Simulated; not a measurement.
**From LDA to G0W0: BiOCl (P4/nmm)**

Aim: the quasiparticle gap of BiOCl (P4/nmm), starting from LDA.

Method: LDA, then G0W0 on it, plane waves, PAW.

**The experiments to reproduce.**

- Gap 3.36 eV: optical gap from Kubelka-Munk/Tauc analysis; UV-vis diffuse reflectance; powder (solvothermal hierarchical microspheres made without additive) (“Hydrothermal Crystallization of Bismuth Oxychlorides (BiOCl) Using Different Shape Control Reagents”, 2021, pmc:8123882).

- Gap 3.44 eV: optical gap from Tauc plot; UV-vis diffuse reflectance; powder (hydrothermal powder) (“Synergistic Piezo-Photocatalysis of BiOCl/NaNbO3 Heterojunction Piezoelectric Composite for High-Efficient Organic Pollutant Degradation”, 2022, pmc:8839476).

## (1) Set-up

It takes space group P4/nmm (No. 129, tetragonal). Conventional cell: a = 3.886 Å, b = 3.886 Å, c = 7.349 Å, α = 90.00°, β = 90.00°, γ = 90.00°. Bi has 4 O at 2.31 Å and 4 Cl at 3.06 Å nearest. Cl has 4 Bi at 3.06 Å nearest. Nearest to O lie 4 Bi at 2.31 Å. Farther neighbours and most contacts between anions are not listed.

As a file:

```cif
data_structure
_symmetry_space_group_name_H-M 'P 1'
_symmetry_Int_Tables_number 1
_cell_length_a 3.8855
_cell_length_b 3.8855
_cell_length_c 7.3489
_cell_angle_alpha 90.000
_cell_angle_beta 90.000
_cell_angle_gamma 90.000
_cell_volume 110.95
loop_
_atom_site_label
_atom_site_type_symbol
_atom_site_fract_x
_atom_site_fract_y
_atom_site_fract_z
_atom_site_occupancy
Bi1 Bi 0.50000 0.00000 0.32904 1
Bi2 Bi 0.00000 0.50000 0.67096 1
Cl3 Cl 0.00000 0.50000 0.14720 1
Cl4 Cl 0.50000 0.00000 0.85280 1
O5 O 0.00000 0.00000 0.50000 1
O6 O 0.50000 0.50000 0.50000 1
```

The cell and positions come from the Crystallography Open Database and are kept as given unless a step says otherwise. Spin-orbit coupling is left out unless a step names it. The default PAW set here is soft_2. Its files were made with PBE.

## (2) The LDA band structure

Levels along a band path and on the mesh show where this functional puts the band edges.

This step: DFT, LDA, plane waves, PAW.

The input, input.yaml:

```yaml
crystal:
  lattice:
    - [3.88551, 0.0, 0.0]
    - [0.0, 3.88551, 0.0]
    - [0.0, 0.0, 7.3489]
  atoms:
    - { symbol: Bi, position: [0.5, 0.0, 0.32904] }
    - { symbol: Bi, position: [0.0, 0.5, 0.67096] }
    - { symbol: Cl, position: [0.0, 0.5, 0.1472] }
    - { symbol: Cl, position: [0.5, 0.0, 0.8528] }
    - { symbol: O, position: [0.0, 0.0, 0.5] }
    - { symbol: O, position: [0.5, 0.5, 0.5] }
kpoints:
  mp_grid: { grid: [6, 6, 4] }
  band_path:
    path:
      - [[0.0, 0.0, 0.0], [0.0, 0.5, 0.0], [0.5, 0.5, 0.0], [0.0, 0.0, 0.0], [0.0, 0.0, 0.5], [0.0, 0.5, 0.5], [0.5, 0.5, 0.5], [0.0, 0.0, 0.5]]
      - [[0.0, 0.5, 0.0], [0.0, 0.5, 0.5]]
      - [[0.5, 0.5, 0.0], [0.5, 0.5, 0.5]]
    npoints: 10
hamiltonian:
  xc: lda
scf:
  occupations: { method: fermi_dirac, width: 0.02 }
  n_extra_bands: 6
output:
  eigenvalues: true
  write_density: true
  write_potential: true
  elf: true
  volumetric_format: npy
```

The run is started by

```
> dft run input.yaml --threads 3 --pin off --max-ram 64512MiB --backend cuda --events-out ev --progress --plain --runs-dir out --devices 1 --max-vram 24GiB  # rebuilt from the run's record
```

Numbers of over 12 decimals in the logs are rounded to 6 here.

The log of the run:

```text
scf.n_extra_bands = 6 over 28 filled bands (N_el = 56.0): the run solves 34 bands
GPUs: using 1 of 1 available (devices: 1).
Engine: dft, x86_64-unknown-linux-gnu
Pseudopotentials: kind: paw
Pseudopotential: Bi, paw, valence charge 15, recommended cutoff 420 eV (normal), Bi.paw
Pseudopotential: Cl, paw, valence charge 7, recommended cutoff 420 eV (normal), Cl.paw
Pseudopotential: O, paw, valence charge 6, recommended cutoff 420 eV (normal), O.paw
Functional definition: SPW92
  exchange = slater_x
  correlation = pw_c
device memory: the entry about to start is reckoned to put 1.6 GiB on a device that reports 69.3 GiB free (of which the cap on the GPU budget leaves the run 24.0 GiB)
GPU FFT provider: cuFFT
GPU libraries: cuBLAS 13.8.2, cuFFT 12.4.0, cuSOLVER 12.3.4
Crystal: 6 atoms, lattice volume = 110.948 Å³
Basis set: ecut = 420 eV, 2177 PW (Γ)
Bands: 34, of which v1, the nominal top of the filled ones, is band 28 counted from 1 (27 counted from 0)
Symmetry: 16 space group operations
Space group: P4/nmm (ITA 129), of the structure as read, at distance tolerance 4.8e-5 Å
k-points: 30 of 144
Non-local potential: Bi, projectors of the file, l = 0: 2, l = 1: 2, l = 2: 2, l = 3: 2
Non-local potential: Cl, projectors of the file, l = 0: 2, l = 1: 2, l = 2: 2
Non-local potential: O, projectors of the file, l = 0: 2, l = 1: 2, l = 2: 1
PAW form: soft (Blöchl's): semilocal exchange-correlation on the pseudo side does not see the compensation charge
PAW frozen core: Bi, regenerated for the run's functional, and the local potential with it (the file was generated under x = pbe(κ = 0.804, μ = 0.219515), c = pbe(β = 0.066725))
PAW frozen core: Cl, regenerated for the run's functional, and the local potential with it (the file was generated under x = pbe(κ = 0.804, μ = 0.219515), c = pbe(β = 0.066725))
PAW frozen core: O, regenerated for the run's functional, and the local potential with it (the file was generated under x = pbe(κ = 0.804, μ = 0.219515), c = pbe(β = 0.066725))
PAW one-centre angular grid: Bi, 590 points (default); XC on 64 Gauss nodes
PAW one-centre angular grid: Cl, 110 points (default); XC on 64 Gauss nodes
PAW one-centre angular grid: O, 110 points (default); XC on 64 Gauss nodes
Initial density: superposition of atomic densities (neutral atoms: chi_scale 0, normalization atom), corrected by the library's trained network
Initial wavefunctions: pseudopotential atomic-orbital guess
GPU buffer pool allocated for 36450 grid points (all kernels)
GPU transforms: local potential and band sums: pruned to the plane-wave sphere, on 25×25×50
Functional: x = slater, c = lda
SCF iter   1: F=—  HF=-27373.210801 eV  |F-HF|=—  |Δ(HF+E_count)|=         —  Δρ=1.25e-2  dr2=1.74e-1  ethr=1.77e-3  ⟨swp⟩=7.9  Hψ=4532  notcnv=0
preconditioner: auto → Resta (q_TF=auto, 2.434 Å⁻¹)  ε∞=3.6  [insulator: Δε(μ)=2.407 eV  Ē_g=16.506 eV  σ=0.020 eV  W_gap=1.00  n_scr=28 (ndim 8)  ℏωp=26.4 eV  f_vac=0.006  D(μ)=0.00/eV (n_scr^D=0)  ε∞_Penn≈3.6]
SCF iter   2: F=—  HF=-27373.175288 eV  |F-HF|=—  |Δ(HF+E_count)|=   3.55e-2  Δρ=5.29e-3  dr2=3.48e-2  ethr=3.11e-4  ⟨swp⟩=2.0  Hψ=1369  notcnv=0  defer=59
SCF iter   3: F=—  HF=-27373.166387 eV  |F-HF|=—  |Δ(HF+E_count)|=   8.90e-3  Δρ=9.52e-4  dr2=9.85e-4  ethr=6.21e-5  ⟨swp⟩=2.0  Hψ=1440  notcnv=0  defer=60
SCF iter   4: F=—  HF=-27373.166119 eV  |F-HF|=—  |Δ(HF+E_count)|=   2.68e-4  Δρ=1.34e-4  dr2=1.79e-5  ethr=1.76e-6  ⟨swp⟩=2.1  Hψ=1447  notcnv=0  defer=60
SCF iter   5: F=—  HF=-27373.166114 eV  |F-HF|=—  |Δ(HF+E_count)|=   5.03e-6  Δρ=3.88e-5  dr2=1.76e-6  ethr=3.19e-8  ⟨swp⟩=2.3  Hψ=1809  notcnv=0  defer=60
SCF iter   6: F=-27373.166113 eV  HF=-27373.166113 eV  |F-HF|=5.50e-8  |Δ(HF+E_count)|=   4.12e-7  Δρ=8.64e-6  dr2=9.81e-8  ethr=1.79e-10  ⟨swp⟩=6.7  Hψ=4509  notcnv=0
SCF 1 converged in 6 iterations: F = -27373.166113 eV  dr2 = 9.81e-8
  greatest PAW one-centre occupation: 0.991 electrons in one spin orbital (limit 2), on the Bi atom at site 0 (counted from 0), in its partial waves of l = 2
device memory: the entry about to start is reckoned to put 3.9 GiB on a device that reports 68.6 GiB free (of which the cap on the GPU budget leaves the run 24.0 GiB)
NSCF: frozen V_eff on 93 k-points, pencils in batches of 32, up to order 152
SCF converged after 6 iterations
Free energy (F): -27373.166113 eV
Harris-Foulkes:  -27373.166113 eV  (|F-HF|=5.50e-8)
Internal energy: -27373.166113 eV  (E = F + TS)
E sigma→0 (E₀):  -27373.166113 eV
Fermi energy:    8.839036 eV
--- Per-component energies (eV) ---
  E_band       = -210.423520
  E_kinetic    = 1273.312991
  E_local      = -4735.474461  (includes V_loc(G=0)·N_el)
  E_nonlocal   = 1296.606711
  E_hartree    = 1662.567121
  E_xc         = -660.009294
  E_vxc        = -721.136934  (∫ρ·V_xc dr)
  E_paw        = -22249.845185  (= ΣΔE_a)
  E_vpaw       = -648.857848  (= ΣTr[D̂ρ^β])
  E_aug_tail   = 0.004216  (compensation charges beyond the density's cutoff)
  E_ewald      = -3960.893269
  E_core_change = 0.565057  (= ΣΔE_core)
  E_smearing   = -0.000000  (= −TS)
  E_closure    = 0.000000  (closes the sum)
  Σ components = -27373.166113   (vs F -27373.166113, Δ=0.00e0)
--- Band table (eV; the first three rows and the last of 30) ---
  k-point 0: bands = [... 24 lower, 6.5527, 6.5527, 6.6128, 6.8030, 10.5923, 11.2712, 12.8211, 12.8211, ... 2 higher]
  k-point 1: bands = [... 24 lower, 6.7097, 6.7097, 6.8604, 7.0544, 10.3286, 10.8718, 12.8260, 12.8260, ... 2 higher]
  k-point 2: bands = [... 24 lower, 6.8404, 6.8404, 7.1939, 7.2385, 10.0911, 10.4315, 12.8318, 12.8318, ... 2 higher]
  k-point 29: bands = [... 24 lower, 6.2063, 6.2063, 6.9248, 6.9248, 12.0288, 12.0288, 13.5503, 13.5503, ... 2 higher]
```

The job ended after 3.4 s (1 × NVIDIA H100 80GB HBM3 (shared by 3 runs) with 3 threads of AMD EPYC 7R13 (Zen 3), shared host; peak memory 0.99 GiB; 3.6 s of CPU time).

Numbers from this step:

```yaml
filled_bands: 28
gap: 2.492 eV
valence_top_at: k = (0.000, 0.400, 0.500)
conduction_bottom_at: Z
least_direct_gap: 2.853 eV
```

Over mesh and path the gap is 2.492 eV, from k = (0.000, 0.400, 0.500) to k = (0.000, 0.000, 0.500). The least direct gap found is 2.853 eV, at k = (0.000, 0.000, 0.500). On the 6×6×4 mesh alone the same run gives 2.550 eV, so that mesh misses an edge of LDA: 2.550 − 2.492 = +0.058 eV.

Electronic bands along the path, in eV, zero at the top of the highest nominally filled band:

```
    point  band 25  band 26  band 27  band 28  band 29  band 30  band 31  band 32
        Γ    -1.05    -1.05    -0.99    -0.80     2.99     3.67     5.22     5.22
  halfway    -1.02    -0.51    -0.40    -0.28     4.21     4.57     4.74     4.92
        X    -0.90    -0.90    -0.10    -0.10     4.49     4.49     5.11     5.11
  halfway    -1.03    -1.03    -0.70    -0.70     4.49     4.49     5.32     5.32
        M    -0.70    -0.70    -0.67    -0.67     4.01     4.01     5.72     5.72
  halfway    -0.83    -0.62    -0.52    -0.39     3.86     4.94     5.09     5.44
        Γ    -1.05    -1.05    -0.99    -0.80     2.99     3.67     5.22     5.22
  halfway    -0.89    -0.89    -0.74    -0.54     2.73     3.27     5.23     5.23
        Z    -0.76    -0.76    -0.41    -0.36     2.49     2.83     5.23     5.23
  halfway    -0.86    -0.78    -0.57    -0.18     3.97     4.22     5.08     5.17
        R    -0.71    -0.71    -0.08    -0.08     4.29     4.29     5.20     5.20
  halfway    -0.94    -0.94    -0.64    -0.64     4.00     4.00     5.69     5.69
        A    -1.39    -1.39    -0.67    -0.67     4.43     4.43     5.95     5.95
  halfway    -0.95    -0.80    -0.60    -0.33     3.38     4.71     5.22     5.48
        Z    -0.76    -0.76    -0.41    -0.36     2.49     2.83     5.23     5.23
jump to X    -0.90    -0.90    -0.10    -0.10     4.49     4.49     5.11     5.11
  halfway    -0.79    -0.79    -0.09    -0.09     4.39     4.39     5.15     5.15
        R    -0.71    -0.71    -0.08    -0.08     4.29     4.29     5.20     5.20
jump to M    -0.70    -0.70    -0.67    -0.67     4.01     4.01     5.72     5.72
  halfway    -1.02    -1.02    -0.68    -0.68     4.22     4.22     5.84     5.84
        A    -1.39    -1.39    -0.67    -0.67     4.43     4.43     5.95     5.95
```

Electrostatic potential energy in the ac plane at fractional y = 0.000, with atoms of Bi and Cl and O within 0.2 Å of it. With pseudopotentials it is smooth inside the atoms' cores, unlike the true potential.

Values in eV, 24 rows by 14 columns, each cell a mean:
```
 14  14  14  13  11   5  -2  -5  -1   7  12  14  14  14
 14  14  14  11   4 -13 -27 -32 -25  -7   7  12  14  14
 14  14  13   9  -5 -31 -44 -47 -42 -23   1  11  13  14
 13  13  12   9  -7 -34 -45 -49 -44 -26  -1  10  13  13
 13  13  12  10   0 -23 -37 -40 -34 -15   4  11  13  13
 12  12  12  11   8  -2 -13 -17 -11   2   9  12  12  12
 12  12  12  12  12  10   7   6   8  10  12  12  12  12
 12  12  12  13  13  13  12  12  12  13  13  13  12  12
 11  12  12  13  13  13  13  13  13  13  13  13  12  12
 -6   1  10  12  13  12  12  12  12  13  13  12   8  -2
-32 -24  -1  11  12  11  10  10  11  11  12  10  -9 -26
-50 -37 -12   8   9   7   5   4   6   8  10   5 -22 -41
-41 -31  -8   7   5  -1  -6  -8  -5   1   6   5 -17 -34
-15  -8   5   4  -5 -24 -41 -47 -37 -17  -2   6   2 -10
  8   9   7   0 -19 -52 -68 -71 -67 -41 -12   3   8   9
 11  11   6  -4 -30 -66 -72 -72 -72 -57 -20   0   8  11
 12  11   7  -3 -26 -62 -72 -72 -71 -52 -17   1   8  11
 12  11   8   2 -12 -39 -59 -64 -56 -29  -7   4   9  11
 13  12  10   7   0 -10 -21 -25 -19  -6   3   8  11  12
 13  13  12  10   7   4   1   0   2   5   8  11  12  13
 14  14  13  12  11  10   9   9   9  10  11  13  13  14
 14  14  14  13  13  12  12  12  12  13  13  14  14  14
 14  14  14  14  14  13  13  13  13  13  14  14  14  14
 14  15  14  14  13  12  11  11  11  13  14  14  15  15
```
Columns run along a (3.9 Å; values clipped at the 3rd and 97th percentile), rows up along c (7.3 Å). Atoms in or near the plane, at fractional coordinates: Bi at (0.50, 0.33), Cl at (0.50, 0.85), O at (0.00, 0.50).

Valence density in the ac plane at fractional y = 0.000, with atoms of Bi and Cl and O within 0.2 Å of it. It is the smooth field of the valence electrons, not physical close to the nuclei.

Ten steps, logarithmic in the rise over the least value, from '_' (0.0 e/Å³) to '@' (7.7 e/Å³), each cell a mean:
```
______::--==++++++==--..____
____..--==********++==::..__
____::--++****==****++--..__
__..::--++**++--****++--..__
__..::--++**********==--..__
____..::==++****++++--::..__
........::--======--::......
::........::::::::..........
----::..................::--
**++==::..________....--==**
%%%%**--::..........::==**%%
@@@@##==--::::::::::--++##@@
@@%%**==----======----++##@@
##**++====**######++====++**
====--==**%%@@@@%%##++======
::::::==**%%@@@@@@%%**--::::
....::==**%%@@@@@@%%++--::..
__....--++##%%%%%%**==--..__
____..::--++******==--::..__
______..::--------::::..____
________......::....________
____________......__________
__________..........________
______....::------::..______
```
Columns run along a (3.9 Å), rows up along c (7.3 Å). Atoms in or near the plane, at fractional coordinates: Bi at (0.50, 0.33), Cl at (0.50, 0.85), O at (0.00, 0.50).

(Continued in part 2 of 3.)

[Paths, hosts, dates, memory and timing lines, banners, echoed tables and standing remarks are left out of the program output.]

[Logs are printed without paths, hosts, clocks, repeated set-up lines and the standing remarks that a program may print on its own settings, such as how far it seeks lower states.]

[Runs of the session that timed out or met a known fault of the program may be left out.]

[Cells called generated may have been cut or substituted from an entry of the Crystallography Open Database or the Materials Project.]

[Hosts, paths, dates, database ids (printed as entryN), source tags and the programs' standing remarks are cut or masked in the printed files.]

[Where an RPA ε∞ is given, it is that of the G0W0 mesh and is not shown converged in it. Names of k-points follow the symmetry that the program found, which can be lower than the space group named. Band edges on a path are those of the sampled points; other points can move an edge, and change direct to indirect where valleys lie close.]

[Hybrid gaps are those of their k-mesh and are not shown converged in it.]
